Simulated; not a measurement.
# VTeO4: checking a spin model with pencil and paper

Given the computed couplings of VTeO4, work out by hand what they imply, and check the program's own numbers.

Calculated with an electronic-structure code; PBEsol with U = 3.2 eV on V d; plane-wave spin-polarised DFT, collinear, default PAW files, exchange couplings from one run's states.

In doubt: couplings from runs with rigid moments are approximate, which bears on exchange couplings and what follows from them.

## (1) Set-up

Symmetry: P2_1/c, No. 14, monoclinic system. The conventional cell has a = 4.379 Å, b = 13.502 Å, c = 5.446 Å, α = 90.00°, β = 91.72°, γ = 90.00°. Nearest to V lie 5 O at 1.61 to 2.03 Å. Te has 4 O at 1.85 to 2.20 Å nearest. O has 2 V at 1.93 to 2.03 Å and 1 Te at 2.02 Å nearest. Nearest to O lie 1 Te at 1.85 Å and 1 V at 1.95 Å. Nearest to O lie 2 Te at 1.87 to 2.20 Å and 1 V at 2.03 Å. O has 1 V at 1.61 Å nearest. Farther neighbours and most contacts between anions are not listed.

## (2) What the run gave

Input file input.yaml:

```yaml
crystal:
  lattice:
    - [4.379, 0.0, 0.0]
    - [0.0, 13.502, 0.0]
    - [-0.1634625313, 0.0, 5.4435462707]
  atoms:
    - { symbol: V, position: [0.68, 0.1604, 0.661], spin: 0.7 }
    - { symbol: V, position: [0.32, 0.6604, 0.839], spin: 0.7 }
    - { symbol: V, position: [0.32, 0.8396, 0.339], spin: 0.7 }
    - { symbol: V, position: [0.68, 0.3396, 0.161], spin: 0.7 }
    - { symbol: Te, position: [0.0411, 0.3909, 0.6428] }
    - { symbol: Te, position: [0.9589, 0.8909, 0.8572] }
    - { symbol: Te, position: [0.9589, 0.6091, 0.3572] }
    - { symbol: Te, position: [0.0411, 0.1091, 0.1428] }
    - { symbol: O, position: [0.808, 0.223, 0.988] }
    - { symbol: O, position: [0.192, 0.723, 0.512] }
    - { symbol: O, position: [0.192, 0.777, 0.012] }
    - { symbol: O, position: [0.808, 0.277, 0.488] }
    - { symbol: O, position: [0.749, 0.08, 0.37] }
    - { symbol: O, position: [0.251, 0.58, 0.13] }
    - { symbol: O, position: [0.251, 0.92, 0.63] }
    - { symbol: O, position: [0.749, 0.42, 0.87] }
    - { symbol: O, position: [0.832, 0.048, 0.88] }
    - { symbol: O, position: [0.168, 0.548, 0.62] }
    - { symbol: O, position: [0.168, 0.952, 0.12] }
    - { symbol: O, position: [0.832, 0.452, 0.38] }
    - { symbol: O, position: [0.313, 0.167, 0.674] }
    - { symbol: O, position: [0.687, 0.667, 0.826] }
    - { symbol: O, position: [0.687, 0.833, 0.326] }
    - { symbol: O, position: [0.313, 0.333, 0.174] }
magnetization:
  spin_polarized: true
kpoints:
  mp_grid: { grid: [6, 2, 4] }
  band_path:
    path:
      - [0.0, 0.0, 0.0]
      - [0.5, 0.0, 0.0]
      - [0.5, 0.5, 0.0]
      - [0.0, 0.0, 0.0]
      - [0.0, 0.0, 0.5]
      - [0.5, 0.5, 0.5]
      - [0.0, 0.5, 0.0]
    npoints: 11
hamiltonian:
  xc: pbesol
  hubbard:
    sites: [{ species: V, l: d, u_eff: 3.2, starting_ns: occupation_matrices }]
    projectors: ortho-atomic
scf:
  occupations: { method: fermi_dirac, width: 0.1 }
  lower_state_search: "off"
output:
  write_bands: true
  eigenstates:
    nscf_kmesh: { grid: [6, 2, 6] }
    top_band: c159
    exchange_couplings: { magnetic: [{ species: V }] }
checkpoint:
  read: ground.run
```

Command:

```sh
> dft run input.yaml --threads 32 --pin off --max-ram 92160MiB --backend cuda --events-out ev --progress --plain --runs-dir out --max-vram 78GiB
```

Numbers of over 12 decimals in the logs are rounded to 6 here.

What it wrote:

```text
Warning: checkpoint.read: this deck types DFT+U occupations (hamiltonian.hubbard.sites[].starting_ns) that are not shown to be those of the saved run. The run lays them and its moments on the saved charge alone, without the saved matrices and orbitals. Where it can, it adopts starting moments for atoms that the deck gives none. It can end on another state than the saved one. A deck that types no starting_ns takes the saved state as far as its other differences allow
[...]
k-point 27 ↓: bands = ["-55.8226", "-55.8226", "-55.8226", "-55.8226", "-30.7232", "-30.7232", "-30.7232", "-30.7232", "-29.9522", "-29.9522", "-29.9396", "-29.9396", "-29.9377", "-29.9377", "-29.9122", "-29.9122", "-29.8533", "-29.8533", "-29.8506", "-29.8506", "-29.7897", "-29.7897", "-29.7893", "-29.7893", "-29.7156", "-29.7156", "-29.7150", "-29.7150", "-29.4447", "-29.4447", "-29.4444", "-29.4444", "-29.3513", [...]
Occupation matrices written to <dir>
[key lines of the parts left out:]
SCF converged after 14 iterations
```

Elapsed: 42 s, on 1 × NVIDIA GB200 with 32 threads of Arm Neoverse V2, shared host; peak memory 5.6 GiB; 5.2 min of CPU time.

This run about the ferromagnetic state, at constrained moments, gave the couplings below. The convention is E = −Σ J_ij e_i·e_j over ordered pairs of unit vectors, so every pair counts twice and J > 0 favours parallel moments. The V atoms that carry the moments see the same couplings, so one of them stands for all; s is +1 for neighbours whose moment is parallel in this state and −1 for opposed ones.

```
distance (Å)  neighbours z   s  J (meV)
        3.64             2  +1      1.3
        4.38             2  +1   0.0349
        4.91             1  +1   0.0206
        5.45             2  +1   -0.258
        5.48             1  +1  -0.0692
        5.63             2  +1   0.0505
        5.76             2  +1   0.0522
        5.94             1  +1  0.00751
        6.30             1  +1    0.116
        6.88             2  +1    0.022
```

Shells beyond 6.88 Å are left out: from this cut on the running sum stays, over the next shells, within 2.5 % of the sum out to 9.9 Å, so closeness to the program's value is partly built in; the exercise shows the formula.

## (3) Mean-field temperature

In mean field each spin sees h = 2 J₀ m along its own direction, with J₀ = Σ z s J (the 2 comes from counting each pair twice). For classical unit spins m = coth x − 1/x with x = h/k_BT, which is x/3 for small x, so order sets in at k_BT = 2 J₀/3.

| distance (Å) | z × s × J | term (meV) | running J₀ (meV) | 2 J₀/3k_B (K) |
| --- | --- | --- | --- | --- |
| 3.64 | 2 × (+1) × (1.3) | 2.6 | 2.6 | 20.1 |
| 4.38 | 2 × (+1) × (0.0349) | 0.0698 | 2.67 | 20.7 |
| 4.91 | 1 × (+1) × (0.0206) | 0.0206 | 2.69 | 20.8 |
| 5.45 | 2 × (+1) × (-0.258) | -0.516 | 2.17 | 16.8 |
| 5.48 | 1 × (+1) × (-0.0692) | -0.0692 | 2.11 | 16.3 |
| 5.63 | 2 × (+1) × (0.0505) | 0.101 | 2.21 | 17.1 |
| 5.76 | 2 × (+1) × (0.0522) | 0.104 | 2.31 | 17.9 |
| 5.94 | 1 × (+1) × (0.00751) | 0.00751 | 2.32 | 17.9 |
| 6.30 | 1 × (+1) × (0.116) | 0.116 | 2.43 | 18.8 |
| 6.88 | 2 × (+1) × (0.022) | 0.044 | 2.48 | 19.2 |

With k_B = 0.08617 meV/K: T = 2 × 2.478 / (3 × 0.08617) = 19.2 K. The program, summing all shells, gives 19.5 K.

## (4) Energies of other orders

The energy of a collinear order is −Σ z s J a spin, with the signs s of that order. Summed by program over every pair out to 9.9 Å, against the free energies of self-consistent runs at a smearing of 0.1 eV (meV a magnetic atom, above «ferro ++++»; q in fractions of the reciprocal vectors of the smallest cell):

| typed order | from the couplings | self-consistent | largest moment (μB) |
| --- | --- | --- | --- |
| antiferro +−−+ | 0.161 | 0.131 | 0.70 |
| ferri +++− | 2.89 | 2.62 | 0.70 |
| antiferro +−+− | 5.61 | 5.10 | 0.69 |
| antiferro ++−− | 5.78 | 5.23 | 0.69 |

## (5) Results

| Item | Value |
| --- | --- |
| J₀ from the table | 2.48 meV |
| mean-field temperature by hand | 19.2 K |
| mean-field temperature of the program | 19.5 K |

**Reading.** The table gives J₀ = 2.48 meV and a mean-field temperature of 19.2 K, 1.9 % from the program's value. Summed by distance, the neighbours at 3.64 Å support the order most, with 2.6 meV. The negative terms, 2 of 10, work against the order and lower J₀ by 0.585 meV together. The couplings miss the energies of the other orders by up to 22 %; leaving out the last 1 Å of pairs moves the sums by up to 0.0130 meV. Fluctuations lower the estimate: 6.31 K by Tyablikov, against 19.5 K in mean field. The measured 4.65 K (Neel temperature, three-dimensional ordering; “Specific features of electron spin resonance in quasi-1D magnet beta-TeVO4” (2013, arxiv:1311.5754)) is not set against the computed temperatures: the state computed is of another kind than the measured one, or its couplings lead away from it.

Caveats: In sibling runs with other settings (the kind of rotation, the Hubbard U, the functional and Hund's J; 7 of 7 at rigid moments) the mean-field temperature, where this order stays the lowest by its couplings, runs from 15.3 to 16.9 K; it is not, or not firmly, in 5 (U = 0, LDA with U = 3.2 eV on V d, U = 1.92 eV on V d and r²SCAN with U = 1.6 eV on V d, among others). This exercise is set only for crystals whose listed pairs give the program's mean-field value within 4 %, so that agreement is no test of the method. Temperatures are for classical spins of fixed length. The cell is a database entry; whether it is the phase that this substance takes at low temperature was not checked, so the results belong to this structure alone. The program's own search for lower states was off in the run that this rests on.

[Logs and program files are shortened in this print: banners, set-up blocks, solver, clock and traceback lines can be left out without a mark of their own.]

[Logs are printed without paths, hosts, clocks, repeated set-up lines and the standing remarks that a program may print on its own settings, such as how far it seeks lower states.]

[Hosts, paths, dates, database ids (printed as entryN), source tags and the programs' standing remarks are cut or masked in the printed files.]

[Where a cell is said to come from a database of computed structures, the database is the Materials Project.]
